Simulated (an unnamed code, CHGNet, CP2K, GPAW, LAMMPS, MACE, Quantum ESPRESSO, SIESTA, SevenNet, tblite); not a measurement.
# Running In2O3 with crystalline order left by the classical run (85 atoms) with GPAW

Aim: run In2O3 with crystalline order left by the classical run (85 atoms) in GPAW and see how near its forces come to a plane-wave reference.

Calculated with GPAW 26.7.0; the method is named at each step.

### Step 1. Set-up

The cell holds 85 atoms: 34 In and 51 O. Its edges and angles: a = 10.561 Å, b = 10.561 Å, c = 10.561 Å, α = 90.0°, β = 90.0°, γ = 90.0°. 85 atoms (34 Sc, 51 O) placed at random at 3.63 g/cm³, melted at 5000 K for 10 ps at fixed volume with the Morse and Coulomb pair potential with partial charges (Pedone, Malavasi, Menziani, Cormack and Segre, J. Phys. Chem. B 110, 11780 (2006)). Quenched from 5000 K to 300 K at 10 K/ps and fixed volume, held 10 ps at zero pressure, then minimised at fixed cell. Then Sc was replaced by In and the cell scaled by 1.038 (the potential has no terms for the new elements, so the cell is a start for a DFT relaxation).

The yardstick, on the same geometry:

- method: Kohn-Sham DFT, PBE, SSSP efficiency 1.3.0 pseudopotentials, plane waves (Quantum ESPRESSO 7.5); sssp-pbe-1.3.0-efficiency, cutoffs 60/480 Ry, Γ point
- r.m.s. force component: 0.2343 eV/Å
- longest force: 1.094 eV/Å
- pressure: -2.132 GPa
- time: 5 min on 4 MPI ranks of Arm Neoverse V2, shared host
- CPU time: 20 min

### Step 2. PBE, LCAO dzp, h 0.18 Å

Method: Kohn-Sham DFT, PBE, PAW, atomic orbitals (dzp).

Contents of run.py:

```python
import numpy as np
from ase.io import read
from gpaw import GPAW, FermiDirac

atoms = read("structure.xyz")
atoms.calc = GPAW(
    mode="lcao",
    basis="dzp",
    h=0.18,
    xc="PBE",
    kpts={"size": (1, 1, 1), "gamma": True},
    occupations=FermiDirac(0.05),
    maxiter=200,
    symmetry={"point_group": False},
    txt="gpaw.txt",
)
energy = atoms.get_potential_energy(force_consistent=True)
forces = atoms.get_forces()
print(f"energy {energy:.6f} eV")
print("forces (eV/A)")
for i, (a, f) in enumerate(zip(atoms, forces)):
    print(f"{i:4d} {a.symbol:2s} {f[0]:10.5f} {f[1]:10.5f} {f[2]:10.5f}")
print(f"Fermi level {atoms.calc.get_fermi_level():.4f} eV")
for k in range(len(atoms.calc.get_ibz_k_points())):
    for s in range(atoms.calc.get_number_of_spins()):
        e = atoms.calc.get_eigenvalues(kpt=k, spin=s)
        n = np.searchsorted(e, atoms.calc.get_fermi_level())
        print(f"k {k} spin {s} levels about the Fermi level:", np.round(e[max(n - 6, 0):n], 4).tolist(), "|", np.round(e[n:n + 6], 4).tolist())
```

Contents of structure.xyz:

```xyz
85
Lattice="10.56142 0.00000 0.00000 0.00000 10.56142 0.00000 0.00000 0.00000 10.56142" Properties=species:S:1:pos:R:3 pbc="T T T"
In 0.93585 8.71792 10.48527
In 1.85723 5.99255 8.92789
In 7.69790 5.60780 5.54031
In 9.84483 6.84961 2.37378
In 8.45125 6.72815 9.25233
In 10.13939 3.38451 7.01764
In 1.77347 3.68805 3.73283
In 9.96248 0.76634 1.64547
In 10.32960 7.16603 6.12425
In 3.62838 6.26482 6.07313
In 1.53595 1.12437 9.14313
In 5.22040 8.26621 3.37047
In 7.72726 10.07866 4.55704
In 2.79783 0.81471 2.18484
In 5.81248 4.65716 8.79650
In 0.52131 3.96191 0.47114
In 3.74930 3.53702 0.83773
In 6.49105 1.20009 2.35720
In 4.72634 7.70709 10.17551
In 0.69346 0.83699 5.16211
In 8.66269 3.33002 3.74096
In 7.14163 5.04836 1.65508
In 2.96829 3.22673 7.38623
In 6.50541 8.29029 7.21862
In 8.30371 2.64595 9.86141
In 1.81139 8.79640 3.71741
In 2.81494 6.22575 2.17935
In 2.54330 8.98597 7.57972
In 7.59683 9.31380 0.51160
In 6.77325 1.90169 6.88045
In 9.11461 10.28556 7.81154
In 4.90916 3.54484 4.45787
In 4.75317 0.94662 9.70373
In 4.04555 0.45847 5.38463
O 2.43599 5.17805 0.29392
O 9.83479 5.15450 5.97734
O 4.40823 8.13483 6.88647
O 2.12623 10.53808 0.30934
O 3.04285 1.90813 4.15983
O 10.47619 7.82073 4.17144
O 5.55964 5.33035 5.55235
O 8.93158 3.84277 1.10958
O 6.16143 6.81190 8.88712
O 4.72687 7.15219 1.63142
O 8.85015 1.85427 7.88315
O 3.55835 0.23203 8.05741
O 1.23495 1.92873 7.05429
O 9.70415 9.35562 0.99129
O 0.59059 9.82085 8.49476
O 5.97724 0.85146 4.49209
O 6.81961 9.53812 2.51320
O 0.72039 4.17831 8.69986
O 8.19777 8.88754 9.07300
O 4.71462 2.43483 6.36833
O 7.01109 10.36223 6.92100
O 9.55302 10.25250 5.73950
[... 25 atom lines left out ...]
O 6.65908 8.21298 4.96408
O 7.70646 3.38346 5.68490
O 2.60128 4.40686 5.59871
O 8.26959 5.55045 3.46108
```

The run is started by

```sh
OMP_NUM_THREADS=1 python run.py > output.txt
```

Output:

```text
energy -441.016915 eV
forces (eV/A)
   0 In   -0.45376    0.24262    0.11771
   1 In   -0.40330   -0.33564    0.00419
   2 In   -0.92765   -0.11600    0.41869
   3 In    0.32119   -0.08944   -0.27861
   4 In    0.86646   -0.74318    0.26675
   5 In   -0.24600    0.47591   -0.09559
   6 In   -0.30036   -0.01180    0.09735
   7 In   -0.10675    0.10113   -0.30941
   8 In    0.46871   -0.07061   -0.04586
   9 In    0.44349    0.00874   -0.28747
  10 In   -0.16552   -0.09977    0.40002
  11 In   -0.14432    0.08866    0.09804
  12 In    0.22772   -0.30172    0.60893
  13 In    0.05138   -0.07037   -0.21282
  14 In    0.04105   -0.08028   -0.11776
  15 In   -0.26279    0.18788    0.27645
  16 In    0.27713    0.18651    0.08136
  17 In   -0.31772    0.36839   -0.51293
  18 In   -0.01444    0.38664    0.19832
  19 In   -0.19058    0.15689   -0.06991
  20 In    0.31434   -0.59592   -0.20104
  21 In   -0.49971    0.02186   -0.70798
  22 In    0.08693    0.17843   -0.15305
  23 In   -0.84298    0.57638   -0.07371
[...]
77 O     0.06439   -0.03246   -0.27955
  78 O    -0.19334    0.26875    0.08271
  79 O    -0.13871    0.22811    0.55783
  80 O     0.09263    0.08606    0.13037
  81 O     0.23654   -0.23115   -0.09282
  82 O     0.34081    0.09007    0.14303
  83 O     0.30887    0.03524    0.05132
  84 O     0.26170   -0.06286   -0.11902
Fermi level 5.1573 eV
k 0 spin 0 levels about the Fermi level: [4.8766, 4.9115, 4.9239, 4.9654, 4.985, 5.0245] | [5.2458, 7.9171, 8.0249, 8.0897, 8.2832, 8.3905]
```

gpaw.txt:

```text
Input parameters:
  mode=LCAO(),
  basis={'default': 'dzp'},
  h=0.18,
  kpts=MonkhorstPack(size=(1, 1, 1), gamma=True),
  maxiter=200,
  occupations=Occupations(name='fermi-dirac', width=0.05, fixmagmom=False),
  symmetry=Symmetry(point_group=False),
  xc=XC(name='PBE')
Unit cell  # Å
| periodic |         x |         y |         z |   lengths |    angles |
|----------|-----------|-----------|-----------|-----------|-----------|
|      yes | 10.561420 |  0.000000 |  0.000000 | 10.561420 | 90.000000 |
|      yes |  0.000000 | 10.561420 |  0.000000 | 10.561420 | 90.000000 |
|      yes |  0.000000 |  0.000000 | 10.561420 | 10.561420 | 90.000000 |
Number of symmetries: 1
Symmetry operations  # r_c * U_cc + t_c -> r_c
|   | kind |            matrix            |
|---|------|------------------------------|
| 0 |  E   |  1, 0, 0,  0, 1, 0,  0, 0, 1 |
BZ-sampling:
  Number of BZ points: 1
  Number of IBZ points: 1
  Monkhorst-Pack size: [1, 1, 1]
  Monkhorst-Pack shift: [0, 0, 0]
[... lines left out ...]
  Fermi-Dirac:
[... lines left out ...]
interpolation: tri-quintic # 5. degree polynomial
convergence criteria:
- Maximum [total energy] change in last 3 cyles: 0.0005 eV / valence electron
- Maximum integral of absolute [dens]ity change: 0.0001 electrons / valence electron
- Maximum integral of absolute [eigenst]ate change: 4e-08 eV^2 / valence electron
maximum number of iterations: 200
SCF iterations
|iter     |      energy | eigst |  dens |
|---------|-------------|-------|-------|
|iter:   1| -493.058532 |      c|       |
|iter:   2| -478.539873 |      c| -0.99 |
|iter:   3| -441.809089 |      c| -1.04 |
|iter:   4| -441.695609 |      c| -1.55 |
|iter:   5| -443.151943 |      c| -1.77 |
|iter:   6| -441.576390 |      c| -1.96 |
|iter:   7| -441.261310 |      c| -2.39 |
|iter:   8| -441.129727 |      c| -2.67 |
|iter:   9| -441.029906c|      c| -2.84 |
|iter:  10| -441.000358c|      c| -3.01 |
|iter:  11| -440.976021c|      c| -3.12 |
|iter:  12| -440.967094c|      c| -3.32 |
|iter:  13| -440.962604c|      c| -3.58 |
|iter:  14| -440.965820c|      c| -3.78 |
|iter:  15| -440.963748c|      c| -3.92 |
|iter:  16| -440.963050c|      c| -4.30c|
Converged in 16 steps
Energy contributions relative to reference atoms: (reference = -5543247.735803)
Energy contributions:
  Kinetic:         912.505982
  Coulomb:        -809.659332
  Zero:              9.896864
  External:          0.000000
  Xc:             -553.652700
  Entropy:          -0.107729
  Spinorbit:         0.000000
  ----------------------------
  Free energy:    -441.016915
  Extrapolated:   -440.963050
dipole moment: (18.699577, 14.997698, 20.940758)  # |e|*Ang
Fermi level: 5.157
Eigenvalues  # (at kpt = [0.000, 0.000, 0.000])
| band index |      eig [eV] | occ [0-2] |
|------------|---------------|-----------|
|          0 |       -12.788 |     2.000 |
|        ... |               |           |
|        366 |         4.843 |     1.996 |
|        367 |         4.847 |     1.996 |
[...]
|        381 |         8.653 |     0.000 |
|        ... |               |           |
|        452 |        14.574 |     0.000 |
Gap: 0.221 eV
Transition (v -> c):
  (s=0, k=0, n=373, [0.00, 0.00, 0.00]) -> (s=0, k=0, n=374, [0.00, 0.00, 0.00])
No difference between direct/indirect transitions
```

Banners, paths, timers and routine set-up lines are dropped from the logs unmarked, and long logs keep their key lines alone; longer cuts are marked.

Against the reference:

| Item | Value |
| --- | --- |
| r.m.s. force component | 0.2602 eV/Å |
| r.m.s. difference of force components | 64.95 meV/Å |
| longest difference of force vectors | 217.8 meV/Å |
| force difference over r.m.s. force | 27.72 % |
| slope of forces against the reference's | 1.078 |
| correlation of force components | 0.9709 |
| gap (highest filled to lowest empty level) | 0.2213 eV |

This run lies far from the reference in forces at the same functional.

Length of the force difference by element (eV/Å):

```tsv
element	atoms	mean	most
In	34	0.11	0.22
O	51	0.096	0.19
```

Levels nearest the highest filled one (eV from it): -0.15, -0.11, -0.10, -0.06, -0.04, 0.00, 0.22, 2.89, 3.00, 3.07, 3.26, 3.37.

Local excerpt of 9 atoms (numbers count through the whole input) about In9, which has 4 bonded neighbours where the commonest count for In is 6; x, y, z are measured from there.

```tsv
atom	x	y	z	distance (Å)	bonds	Fx	Fy	Fz (eV/Å)
In9	0.00	0.00	0.00	0.00	4	0.47	-0.07	-0.05
O40	0.15	0.65	-1.95	2.06	3	-0.16	0.35	0.03
O36	-0.49	-2.01	-0.15	2.08	3	-0.24	-0.23	-0.43
O68	1.90	-0.10	0.87	2.09	4	0.10	0.11	-0.13
O72	-1.97	-0.03	0.85	2.15	4	-0.23	0.12	0.07
In3	-2.63	-1.56	-0.58	3.11	5	-0.93	-0.12	0.42
O56	-0.78	3.09	-0.38	3.21	3	0.07	-0.37	-0.20
In26	2.04	1.63	-2.41	3.55	6	0.13	-0.37	0.12
O75	0.23	-0.31	3.58	3.60	3	0.16	0.16	0.19
```

Atoms are counted from 1 here, from 0 in the log.

Forces lie 28 % from the reference's.

### Step 3. PBE, LCAO dzp, h 0.22 Å

Method: Kohn-Sham DFT, PBE, PAW, atomic orbitals (dzp).

run.py, as its differences from that of step 2:

```diff
@@ -8,3 +8,3 @@
     basis="dzp",
-    h=0.18,
+    h=0.22,
     xc="PBE",
```

structure.xyz is that of step 2.

Output:

```text
energy -426.941022 eV
forces (eV/A)
   0 In   -0.45323    0.25237    0.11983
   1 In   -0.39566   -0.33748   -0.00491
   2 In   -0.91671   -0.11346    0.42937
   3 In    0.32472   -0.08535   -0.28192
   4 In    0.86977   -0.75736    0.26590
   5 In   -0.25817    0.46476   -0.08872
   6 In   -0.31591   -0.00690    0.09239
   7 In   -0.12123    0.11490   -0.30507
   8 In    0.47011   -0.06922   -0.03339
   9 In    0.43512    0.00542   -0.27616
  10 In   -0.16737   -0.10315    0.39917
  11 In   -0.12743    0.09898    0.08372
  12 In    0.23215   -0.31108    0.60965
  13 In    0.05868   -0.07116   -0.21786
  14 In    0.04433   -0.06825   -0.12839
  15 In   -0.25679    0.18953    0.27211
  16 In    0.27338    0.16289    0.08448
  17 In   -0.31561    0.38409   -0.50484
  18 In    0.00644    0.37763    0.19892
  19 In   -0.18346    0.15704   -0.08254
  20 In    0.31838   -0.57463   -0.21228
  21 In   -0.50739    0.02438   -0.70647
  22 In    0.09092    0.18000   -0.15468
  23 In   -0.83363    0.56743   -0.07609
[...]
77 O     0.12845    0.16868   -0.52855
  78 O     0.00228    0.23740    0.31596
  79 O    -0.00106    0.19669    0.39918
  80 O     0.18818    0.09592    0.30195
  81 O     0.49060   -0.03808   -0.21401
  82 O     0.38172    0.20632   -0.01806
  83 O     0.10800    0.10152    0.12514
  84 O     0.11043    0.19684   -0.30539
Fermi level 5.1581 eV
k 0 spin 0 levels about the Fermi level: [4.8807, 4.9144, 4.9259, 4.9689, 4.9883, 5.0286] | [5.2435, 7.9204, 8.0282, 8.0933, 8.2869, 8.3938]
```

gpaw.txt:

```text
Input parameters:
  mode=LCAO(),
  basis={'default': 'dzp'},
  h=0.22,
  kpts=MonkhorstPack(size=(1, 1, 1), gamma=True),
  maxiter=200,
  occupations=Occupations(name='fermi-dirac', width=0.05, fixmagmom=False),
  symmetry=Symmetry(point_group=False),
  xc=XC(name='PBE')
Unit cell  # Å
| periodic |         x |         y |         z |   lengths |    angles |
[... lines left out ...]
  Fermi-Dirac:
[... lines left out ...]
convergence criteria:
- Maximum [total energy] change in last 3 cyles: 0.0005 eV / valence electron
[... lines left out ...]
Converged in 16 steps
[... lines left out ...]
  Free energy:    -426.941022
  Extrapolated:   -426.885091
dipole moment: (18.596517, 15.051053, 20.638424)  # |e|*Ang
Fermi level: 5.158
Eigenvalues  # (at kpt = [0.000, 0.000, 0.000])
| band index |      eig [eV] | occ [0-2] |
|------------|---------------|-----------|
|          0 |       -12.803 |     2.000 |
|        ... |               |           |
|        366 |         4.847 |     1.996 |
|        367 |         4.851 |     1.996 |
[...]
|        381 |         8.656 |     0.000 |
|        ... |               |           |
|        452 |        14.577 |     0.000 |
Gap: 0.215 eV
Transition (v -> c):
  (s=0, k=0, n=373, [0.00, 0.00, 0.00]) -> (s=0, k=0, n=374, [0.00, 0.00, 0.00])
No difference between direct/indirect transitions
```

Against the reference:

```
r.m.s. force component                           : 0.2896 eV/Å
r.m.s. difference of force components            : 140.7 meV/Å
longest difference of force vectors              : 479.6 meV/Å
force difference over r.m.s. force               : 60.04 %
slope of forces against the reference's          : 1.084
correlation of force components                  : 0.8772
gap (highest filled to lowest empty level) : 0.2149 eV
energy less the same-level run's                 : 165.6 meV/atom
r.m.s. force difference from the same-level run  : 127.8 meV/Å
```

This is a coarse setting, run to see what it loses.

Against the first run (28 %), the force difference from the reference is 60 %: the grid matters here.

The difference per atom is largest on O (0.29 eV/Å on average, against 0.11 on In). The forces add up to 1.5 eV/Å instead of zero, usually a sign of too coarse a grid.

### Step 4. Side by side

Differences are against the plane-wave reference, forces as r.m.s. over components; share is that over the reference's r.m.s. force, slope the least-squares factor from reference forces to these. Total energies of different programs have different zeros and aren't compared.

```tsv
run	Δ force, r.m.s. (meV/Å)	share (%)	slope	cores	CPU time	memory (GiB)
reference	-	-	-	4	20 min	4.3
GPAW PBE, LCAO dzp, h 0.18 Å	64.9	27.7	1.078	1	-	-
GPAW PBE, LCAO dzp, h 0.22 Å (coarse)	141	60.0	1.084	1	-	-
```

Rows marked coarse were listed beforehand as settings not expected to be converged; some can still land near the reference.

CPU time is summed over cores on a shared host, where runs went side by side, so it is rough. Memory under MPI is the largest rank's times the ranks.

Within one program, basis, potentials and functional, energies share a zero. Each run against its twin at the usual cutoff or grid and solver:

```tsv
run	twin	Δ energy (meV/atom)	Δ force, r.m.s. (meV/Å)
GPAW PBE, LCAO dzp, h 0.22 Å	LCAO dzp, h 0.18 Å	166	128
```

### Step 5. Outcome

```json
{
  "nearest in forces": "GPAW PBE, LCAO dzp, h 0.18 Å, 28 %"
}
```

What this shows: The PBE run in local orbitals, coarse settings apart, differs by 28 % (GPAW PBE, LCAO dzp, h 0.18 Å); basis, grid and potentials can all enter. Runs with settings chosen to be coarse differ by 60 % (GPAW PBE, LCAO dzp, h 0.22 Å), their programs' other errors included. The quench rate of 10 K/ps is many orders above laboratory rates, so the cell is likely richer in defects and strain than a real sample. The network of bonds at the start is that of the classical potential that made the cell, and needn't be the one that DFT or experiment would give. The reference's stress is far from hydrostatic: its diagonal is -4.5, 0.5, -2.4 GPa, compression counted positive. The reference's pressure of -2.1 GPa belongs to a cell and atoms that aren't relaxed at this level. The electronic-structure runs sample only Γ, in a cell whose shortest periodic width is 11 Å.

[Also dropped from logs without a mark: logging warnings of Python, and SIESTA's first energy breakdown and zero terms.]

[Logs are printed without paths, hosts, clocks, repeated set-up lines and the standing remarks that a program may print on its own settings, such as how far it seeks lower states.]

[Hosts, paths, dates, database ids (printed as entryN), source tags and the programs' standing remarks are cut or masked in the printed files.]
